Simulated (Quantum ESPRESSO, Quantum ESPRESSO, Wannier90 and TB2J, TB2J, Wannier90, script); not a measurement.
**VS2: a test of exchange couplings that could not be completed**

Aim: exchange couplings of VS2 from a Wannier model, and a test of them on the energies of other orders.

Program: Quantum ESPRESSO, Wannier90 and TB2J. Level of theory: PBE with U = 3.2 eV on V, plane waves, collinear spins. Results are calculated unless marked as measured.

## (1) Starting point

Symmetry: P-1, No. 2, triclinic system. The conventional cell has a = 3.265 Å, b = 3.265 Å, c = 11.259 Å, α = 83.40°, β = 88.10°, γ = 60.00°. Nearest to V lie 6 S at 2.36 Å. Nearest to S lie 3 V at 2.36 Å. Farther neighbours and most contacts between anions are not listed.

The cell is taken from the Materials Project. The cell comes from a database of computed structures and need not be a phase that has been made.

## (2) Collinear state

Isotropic couplings come from the two spin channels of a collinear state, so this run has no spin–orbit coupling. It also sets the energy scale for the windows.

Starting order: parallel moments.

scf.in

```
&control
  calculation = 'scf', prefix = 'w', outdir = './tmp', pseudo_dir = './pseudo'
/
&system
  ibrav = 0, nat = 3, ntyp = 2
  ecutwfc = 63
  occupations = 'smearing', smearing = 'fd', degauss = 0.003675
  nbnd = 21
  nspin = 2
  starting_magnetization(1) = 0.231
/
&electrons
  conv_thr = 1e-09, mixing_beta = 0.4, mixing_mode = 'plain', electron_maxstep = 100
/
CELL_PARAMETERS angstrom
 3.26451322 0.00000000 0.00000000
 1.63225419 2.82717462 0.00000000
 0.37283031 1.27861488 11.18014837
ATOMIC_SPECIES
 V 1.0 V.upf
 S 1.0 S.upf
ATOMIC_POSITIONS crystal
 V 0.50000000 0.00000000 0.50000000
 S 0.84759941 0.27565320 0.62743471
 S 0.15240059 0.72434680 0.37256529
K_POINTS automatic
 6 6 2 0 0 0
HUBBARD ortho-atomic
 U V-3d 3.2
```

Run with:

```
$ OMP_NUM_THREADS=1 mpirun -n 4 pw.x -nk 4 -in scf.in > scf.out
```

Numbers of over 12 decimals in the logs are rounded to 6 here.

The log of the run:

```text
[excerpt: banner, timings and solver notes left out]
Program PWSCF v.7.5 starts
     bravais-lattice index     =            0
     lattice parameter (alat)  =       6.1690  a.u.
     unit-cell volume          =     696.3302 (a.u.)^3
     number of atoms/cell      =            3
     number of atomic types    =            2
     number of electrons       =        25.00
     number of Kohn-Sham states=           21
     kinetic-energy cutoff     =      63.0000  Ry
     charge density cutoff     =     252.0000  Ry
     scf convergence threshold =      1.0E-09
     mixing beta               =       0.4000
     number of iterations used =            8  plain     mixing
     Exchange-correlation= PBE
                           (   1   4   3   4   0   0   0)
     Hubbard projectors: ortho-atomic
     Hubbard parameters of DFT+U (Dudarev formulation) in eV:
     U(V-3d) =  3.2000
     Internal variables: lda_plus_u =T, lda_plus_u_kind = 0
     Internal variables: orbital_resolved =F, hub_pot_fix =F, apply_U = F
     celldm(1)=   6.169036  celldm(2)=   0.000000  celldm(3)=   0.000000
     celldm(4)=   0.000000  celldm(5)=   0.000000  celldm(6)=   0.000000
     crystal axes: (cart. coord. in units of alat)
               a(1) = (   1.000000   0.000000   0.000000 )
               a(2) = (   0.499999   0.866033   0.000000 )
               a(3) = (   0.114207   0.391671   3.424752 )
     reciprocal axes: (cart. coord. in units 2 pi/alat)
               b(1) = (  1.000000 -0.577345  0.032680 )
               b(2) = (  0.000000  1.154691 -0.132056 )
               b(3) = (  0.000000  0.000000  0.291992 )
     PseudoPot. # 1 for V  read from file:
     ./pseudo/V.upf
     Pseudo is Norm-conserving + core correction, Zval = 13.0
     Generated using ONCVPSP code by D. R. Hamann
     PseudoPot. # 2 for S  read from file:
     ./pseudo/S.upf
     Pseudo is Norm-conserving + core correction, Zval =  6.0
     Generated using ONCVPSP code by D. R. Hamann
     atomic species   valence    mass     pseudopotential
     V                13.00     1.00000     V ( 1.00)
     S                 6.00     1.00000     S ( 1.00)
     Starting magnetic structure
     atomic species   magnetization
     V               0.231
     S               0.000
      2 Sym. Ops., with inversion, found
[... cut ...]
    -1.3428  -1.1646  -0.8610  -0.3630   3.7046   4.2987   4.7994   5.3458
     5.8716   8.6977   9.3639  10.1088  10.9205
          k =-0.5000 0.6736-0.0604 (  5898 PWs)   bands (ev):
   -62.2608 -36.2851 -36.2255 -35.8755 -10.7232 -10.5021  -3.3290  -2.7867
    -1.3428  -1.1647  -0.8610  -0.3631   3.7044   4.2977   4.7994   5.3444
     5.8717   8.7408   9.3594  10.0254  10.7293
          k =-0.5000 0.6736-0.2064 (  5889 PWs)   bands (ev):
   -62.2606 -36.2851 -36.2255 -35.8755 -10.7232 -10.5021  -3.3289  -2.7867
    -1.3429  -1.1645  -0.8610  -0.3631   3.7043   4.2982   4.7995   5.3459
     5.8713   8.7304   9.3516   9.9972  11.0041
          k =-0.5000-0.2887 0.0497 (  5888 PWs)   bands (ev):
   -62.2601 -36.3004 -36.2107 -35.8755 -10.6583 -10.5419  -3.8890  -2.9547
    -1.1562  -0.8853  -0.5145   0.2122   2.9050   4.4481   5.1225   5.8389
     6.0686   7.9746   8.1970   9.4649  10.3428
          k =-0.5000-0.2887-0.0963 (  5874 PWs)   bands (ev):
   -62.2598 -36.3004 -36.2107 -35.8755 -10.6583 -10.5419  -3.8890  -2.9547
    -1.1561  -0.8851  -0.5144   0.2122   2.9050   4.4494   5.1226   5.8398
     6.0706   7.9752   8.2141   9.3933  10.4348
     the Fermi energy is     1.6107 ev
!    total energy              =    -191.70670531 Ry
     estimated scf accuracy    <          2.8E-10 Ry
     smearing contrib. (-TS)   =      -0.00044093 Ry
     internal energy E=F+TS    =    -191.70626437 Ry
     The total energy is F=E-TS. E is the sum of the following terms:
     one-electron contribution =    -426.47481047 Ry
     hartree contribution      =     215.87603020 Ry
     xc contribution           =     -35.59509035 Ry
     ewald contribution        =      54.26198100 Ry
     Hubbard energy            =       0.22562525 Ry
     total magnetization       =     1.11 Bohr mag/cell
     absolute magnetization    =     2.21 Bohr mag/cell
     convergence has been achieved in  21 iterations
     XML data file, charge density, pseudopotentials, collected wavefunctions
     Called by init_run:
     Called by electrons:
     Called by c_bands:
     Called by *egterg:
     Called by h_psi:
                                        0.00s GPU  (    1473 calls)
     General routines
     Parallel routines
     Hubbard U routines
=------------------------------------------------------------------------------=
   JOB DONE.
=------------------------------------------------------------------------------=
=------------------------------------------------------------------------------=
   JOB DONE.
=------------------------------------------------------------------------------=
```

Run time: 54 s. Hardware: 4 MPI ranks of Arm Neoverse V2, shared host.

This step gave:

- Fermi energy: 1.611 eV
- magnetization: 1.11 μB
- absolute magnetization: 2.21 μB

Spin moment in the sphere by atom:

```tsv
atom	spin moment in the sphere (μB)
V1	1.38
S2	-0.21
S3	-0.21
```

The run ends ferromagnetic, in the typed pattern.

## (3) States on the Wannier mesh

This interface needs every point of a uniform mesh, without symmetry, and many empty states for the outer window.

nscf.in

```
&control
  calculation = 'nscf', prefix = 'w', outdir = './tmp', pseudo_dir = './pseudo', verbosity = 'low'
/
&system
  ibrav = 0, nat = 3, ntyp = 2
  ecutwfc = 63
  occupations = 'smearing', smearing = 'fd', degauss = 0.003675
  nbnd = 27
  nspin = 2
  starting_magnetization(1) = 0.231
  nosym = .true., noinv = .true.
/
&electrons
  conv_thr = 1e-09, mixing_beta = 0.4, mixing_mode = 'plain', electron_maxstep = 100, diago_full_acc = .true.
/
CELL_PARAMETERS angstrom
 3.26451322 0.00000000 0.00000000
 1.63225419 2.82717462 0.00000000
 0.37283031 1.27861488 11.18014837
ATOMIC_SPECIES
 V 1.0 V.upf
 S 1.0 S.upf
ATOMIC_POSITIONS crystal
 V 0.50000000 0.00000000 0.50000000
 S 0.84759941 0.27565320 0.62743471
 S 0.15240059 0.72434680 0.37256529
K_POINTS crystal
48
 0.0000000000 0.0000000000 0.0000000000 0.02083333
 0.0000000000 0.0000000000 0.3333333333 0.02083333
 0.0000000000 0.0000000000 0.6666666667 0.02083333
 ... (the rest of the uniform mesh)
HUBBARD ortho-atomic
 U V-3d 3.2
```

Run with:

```
$ OMP_NUM_THREADS=1 mpirun -n 4 pw.x -nk 4 -in nscf.in > nscf.out
```

The log of the run:

```text
[excerpt: banner, timings and solver notes left out]
[banner, memory and clock lines left out]
     bravais-lattice index     =            0
     lattice parameter (alat)  =       6.1690  a.u.
     unit-cell volume          =     696.3302 (a.u.)^3
     number of atoms/cell      =            3
     number of atomic types    =            2
     number of electrons       =        25.00
     number of Kohn-Sham states=           27
     kinetic-energy cutoff     =      63.0000  Ry
     charge density cutoff     =     252.0000  Ry
[...]
13.2411  13.8406  14.1276
          k = 0.7500 0.4330 0.1201 (  5873 PWs)   bands (ev):
   -62.2663 -36.2423 -36.1972 -35.8872 -11.7549 -10.8879  -2.3819  -2.2988
    -1.2836  -0.7526   0.3748   0.6894   3.3261   4.4592   4.6402   4.9206
     5.3881   7.8998   8.6993   9.6506  10.3850  11.4337  12.1843  12.5489
    13.0594  13.2411  14.2293
     the Fermi energy is     1.6289 ev
     (compare with:     1.6107 eV, computed in scf)
     XML data file, pseudopotentials, collected wavefunctions
                                        0.00s GPU  (    1424 calls)
     Hubbard U routines
     Hubbard U routines
```

Elapsed: 46 s, on 4 MPI ranks; 3.1 min of CPU time.

## (4) The interface to Wannier90, spin up

Overlaps and projections are written for Wannier90; the same call with spin_component = 'down' serves the other channel.

pw2wan.in

```
&inputpp
  outdir = './tmp', prefix = 'w', seedname = 'w_up'
  write_mmn = .true., write_amn = .true., spin_component = 'up'
/
```

Run with:

```
$ OMP_NUM_THREADS=1 mpirun -n 4 pw2wannier90.x -in pw2wan.in > pw2wannier90_up.out
```

The log of the run:

```text
[excerpt: banner, timings and solver notes left out]
[banner, memory and clock lines left out]
     Reading nscf_save data
     ./tmp/w.save/
     IMPORTANT: XC functional enforced from input :
     Exchange-correlation= PBE
                           (   1   4   3   4   0   0   0)
     Any further DFT definition will be discarded
     Please, verify this is what you really want
     Reading collected, re-writing distributed wavefunctions
      Spin CASE ( up )
  Wannier mode is: standalone
  -----------------
  *** Reading nnkp
  -----------------
[...]
[... cut ...]
    0.557123    0.773232    1.275926  1  2  1    1.000000
    0.557123    0.773232    1.275926  1  3  1    1.000000
  Reading data about k-point neighbours
  All neighbours are found
  Opening pp-files
  *** Compute  A projections
  Number of local k points =       96
  AMN calculated
  ---------------
  *** Compute  M
  ---------------
  Number of local k points =       96
  MMN calculated
  *** Orbital terms are not computed
  *** SHC terms are not computed
  ----------------
  *** Write bands
  ----------------
  *** Plot info is not printed
  *** Parity info is not printed
  ------------
  *** Stop pp
  ------------
     Internal routines:
     Internal routines:
```

Run time: 12 s. Hardware: 4 MPI ranks; 46 s of CPU time.

## (5) Wannier90, spin up

The subspace is chosen for smoothness across the zone with the frozen states kept; with no localisation steps the functions are the projections of the trial orbitals on that subspace.

w_up.win

```
num_wann = 14
num_bands = 23
exclude_bands = 1-4
dis_win_max = 13.66
dis_froz_max = 3.61
dis_num_iter = 100
dis_conv_tol = 1e-7
dis_mix_ratio = 0.8
num_iter = 0
conv_tol = 1e-6
conv_window = 4
num_print_cycles = 50
guiding_centres = true
write_hr = true
write_xyz = true
begin projections
f=0.500000,0.000000,0.500000:s;d
f=0.847599,0.275653,0.627435:s;p
f=0.152401,0.724347,0.372565:s;p
end projections
begin unit_cell_cart
ang
 3.26451322 0.00000000 0.00000000
 1.63225419 2.82717462 0.00000000
 0.37283031 1.27861488 11.18014837
end unit_cell_cart
begin atoms_frac
V 0.50000000 0.00000000 0.50000000
S 0.84759941 0.27565320 0.62743471
S 0.15240059 0.72434680 0.37256529
end atoms_frac
mp_grid = 4 4 3
begin kpoints
 0.0000000000 0.0000000000 0.0000000000
 0.0000000000 0.0000000000 0.3333333333
 0.0000000000 0.0000000000 0.6666666667
 ... (the rest of the uniform mesh)
end kpoints
```

Run with:

```
$ OMP_NUM_THREADS=1 mpirun -n 4 wannier90.x w_up > wannier90_up.out
```

The log of the run:

```text
[excerpt: banners, tables of k-points and intermediate centres left out]
                                    SYSTEM
                                    ------
                              Lattice Vectors (Ang)
                    a_1     3.264513   0.000000   0.000000
                    a_2     1.632254   2.827175   0.000000
                    a_3     0.372830   1.278615  11.180148
                   Unit Cell Volume:     103.18549  (Ang^3)
                        Reciprocal-Space Vectors (Ang^-1)
                    b_1     1.924693  -1.111211   0.062900
[...]
 All done: wannier90 exiting
```

Wannier90's subspace iteration was stopped at its cap, which is common practice; the check of the interpolation is the first test of the model.

This step gave:

- gauge-invariant spread: 14.79 Å²
- diagonal spread: 0.01781 Å²
- off-diagonal spread: 5.165 Å²
- total spread: 19.98 Å²

Interpolated by postw90 (geninterp) along a path through the zone, the model misses the run's bands near the Fermi energy by 22 meV r.m.s. (102 meV at most).

## (6) Wannier90, spin down

w_dn.win is the same file as w_up.win; the overlaps are those of the other spin channel.

Run with:

```
$ OMP_NUM_THREADS=1 mpirun -n 4 wannier90.x w_dn > wannier90_dn.out
```

The log of the run:

```text
[excerpt: banners, tables of k-points and intermediate centres left out]
                                    SYSTEM
                                    ------
                              Lattice Vectors (Ang)
                    a_1     3.264513   0.000000   0.000000
                    a_2     1.632254   2.827175   0.000000
                    a_3     0.372830   1.278615  11.180148
                   Unit Cell Volume:     103.18549  (Ang^3)
                        Reciprocal-Space Vectors (Ang^-1)
                    b_1     1.924693  -1.111211   0.062900
[...]
 All done: wannier90 exiting
```

Hardware: 4 MPI ranks.

Wannier90's subspace iteration was stopped at its cap, which is common practice; the check of the interpolation is the first test of the model.

Read from the output:

```
gauge-invariant spread : 15.27 Å²
diagonal spread        : 0.03361 Å²
off-diagonal spread    : 5.292 Å²
total spread           : 20.60 Å²
```

Interpolated by postw90 (geninterp) along a path through the zone, the model misses the run's bands near the Fermi energy by 32 meV r.m.s. (100 meV at most).

## (7) Couplings by TB2J

Run with:

```
$ OMP_NUM_THREADS=1 wann2J.py --posfile POSCAR --efermi 1.6107 --kmesh 9 9 3 --elements V --prefix_up w_up --prefix_down w_dn --emin -15.3 --nz 60 --rcut 8 --np 1 --output_path TB2J_results > tb2j.out
```

The log of the run:

```text
TB2J version 0.9.22
Copyright (C) 2018-2026  TB2J group.
This software is distributed with the 2-Clause BSD License, without any warranty. For more details, see the LICENSE file delivered with this software.
Reading atomic structure from file ./POSCAR.
Reading Wannier90 hamiltonian: spin up.
Reading Wannier90 hamiltonian: spin down.
Starting to calculate exchange.
Using CPU for calculation.
starting to prepare eigenvalues and eigenvectors for 243 k-points...
Finished preparing eigenvalues and eigenvectors.
starting to prepare eigenvalues and eigenvectors for 243 k-points...
Finished preparing eigenvalues and eigenvectors.
A gap is found at -14.730973, set emin to it.
Green's function Calculation started.
All calculation finished. The results are in TB2J_results directory.
```

Hardware: 1 MPI rank.

The first shells as TB2J gives them (meV; mean, least and largest), not tested:

```tsv
pair	distance (Å)	pairs	mean	least	largest
V-V	3.265	6	10.5	10.2	10.7
V-V	5.654	6	2.09	2.01	2.25
```

## (8) Order ferro +

order.in

```
&control
  calculation = 'scf', prefix = 'w', outdir = './tmp', pseudo_dir = './pseudo'
/
&system
  ibrav = 0, nat = 3, ntyp = 2
  ecutwfc = 63
  occupations = 'smearing', smearing = 'fd', degauss = 0.003675
  nspin = 2
  starting_magnetization(1) = 0.231
/
&electrons
  conv_thr = 1e-07, mixing_beta = 0.25, mixing_mode = 'local-TF', electron_maxstep = 100
/
CELL_PARAMETERS angstrom
 3.26451322 0.00000000 0.00000000
 1.63225419 2.82717462 0.00000000
 0.37283031 1.27861488 11.18014837
ATOMIC_SPECIES
 V 1.0 V.upf
 S 1.0 S.upf
ATOMIC_POSITIONS crystal
 V 0.50000000 0.00000000 0.50000000
 S 0.84759941 0.27565320 0.62743471
 S 0.15240059 0.72434680 0.37256529
K_POINTS automatic
 11 11 3 0 0 0
HUBBARD ortho-atomic
 U V-3d 3.2
```

Run with:

```
$ OMP_NUM_THREADS=1 mpirun -n 4 pw.x -nk 4 -in order.in > order.out
```

The log of the run:

```text
[excerpt: banner, timings and solver notes left out]
[banner, memory and clock lines left out]
     bravais-lattice index     =            0
     lattice parameter (alat)  =       6.1690  a.u.
     unit-cell volume          =     696.3302 (a.u.)^3
     number of atoms/cell      =            3
     number of atomic types    =            2
     number of electrons       =        25.00
[...]
ewald contribution        =      54.26198100 Ry
     Hubbard energy            =       0.21240148 Ry
     total magnetization       =     1.02 Bohr mag/cell
     absolute magnetization    =     1.89 Bohr mag/cell
     convergence has been achieved in  17 iterations
     XML data file, charge density, pseudopotentials, collected wavefunctions
                                        0.00s GPU  (    4998 calls)
     Hubbard U routines
     Hubbard U routines
[key lines of the parts left out:]
!    total energy              =    -191.71095787 Ry
the Fermi energy is     1.8407 ev
```

Wall time 2.7 min (4 MPI ranks); 11 min of CPU time.

The run ends ferromagnetic, with a largest moment of 1.22 μB and -0.019 eV an atom from the first run.

## (9) Order antiferro q=(0,1/2,0) +−

order.in

```
&control
  calculation = 'scf', prefix = 'w', outdir = './tmp', pseudo_dir = './pseudo'
/
&system
  ibrav = 0, nat = 6, ntyp = 3
  ecutwfc = 63
  occupations = 'smearing', smearing = 'fd', degauss = 0.003675
  nspin = 2
  starting_magnetization(1) = 0.231
  starting_magnetization(2) = -0.231
/
&electrons
  conv_thr = 1e-07, mixing_beta = 0.25, mixing_mode = 'local-TF', electron_maxstep = 100
/
CELL_PARAMETERS angstrom
 3.26451322 0.00000000 0.00000000
 3.26450837 5.65434923 0.00000000
 0.37283031 1.27861488 11.18014837
ATOMIC_SPECIES
 V1 1.0 V.upf
 V2 1.0 V.upf
 S 1.0 S.upf
ATOMIC_POSITIONS crystal
 V1 0.50000000 0.00000000 0.50000000
 V2 0.50000000 0.50000000 0.50000000
 S 0.84759941 0.13782660 0.62743471
 S 0.84759941 0.63782660 0.62743471
 S 0.15240059 0.36217340 0.37256529
 S 0.15240059 0.86217340 0.37256529
K_POINTS automatic
 11 6 3 0 0 0
HUBBARD ortho-atomic
 U V1-3d 3.2
 U V2-3d 3.2
```

The log of the run:

```text
[excerpt: banner, timings and solver notes left out]
[banner, memory and clock lines left out]
     bravais-lattice index     =            0
     lattice parameter (alat)  =       6.1690  a.u.
     unit-cell volume          =    1392.6604 (a.u.)^3
     number of atoms/cell      =            6
     number of atomic types    =            3
     number of electrons       =        50.00
[...]
ewald contribution        =     108.52396253 Ry
     Hubbard energy            =       0.39165878 Ry
     total magnetization       =    -0.00 Bohr mag/cell
     absolute magnetization    =     3.48 Bohr mag/cell
     convergence has been achieved in  30 iterations
     XML data file, charge density, pseudopotentials, collected wavefunctions
                                        0.00s GPU  (    8166 calls)
     Hubbard U routines
     Hubbard U routines
[key lines of the parts left out:]
!    total energy              =    -383.42621996 Ry
the Fermi energy is     1.3686 ev
```

The job ended after 13 min (4 MPI ranks).

The run ends antiferromagnetic, with a largest moment of 1.34 μB and -0.029 eV an atom from the first run.

## (10) What came out

| Property | Result |
| --- | --- |
| test of the couplings | not completed |

The rerun of the first order ended in another state than the one about which the couplings were taken, so the energies have no common zero.

[Logs and program files are shortened in this print: banners, set-up blocks, solver, clock and traceback lines can be left out without a mark of their own.]

[Logs are printed without paths, hosts, clocks, repeated set-up lines and the standing remarks that a program may print on its own settings, such as how far it seeks lower states.]

[Hosts, paths, dates, database ids (printed as entryN), source tags and the programs' standing remarks are cut or masked in the printed files.]

[Where a cell is said to come from a database of computed structures, the database is the Materials Project.]

[Lattice constants of own cells that a recipe calls measured were typed without a cited source.]
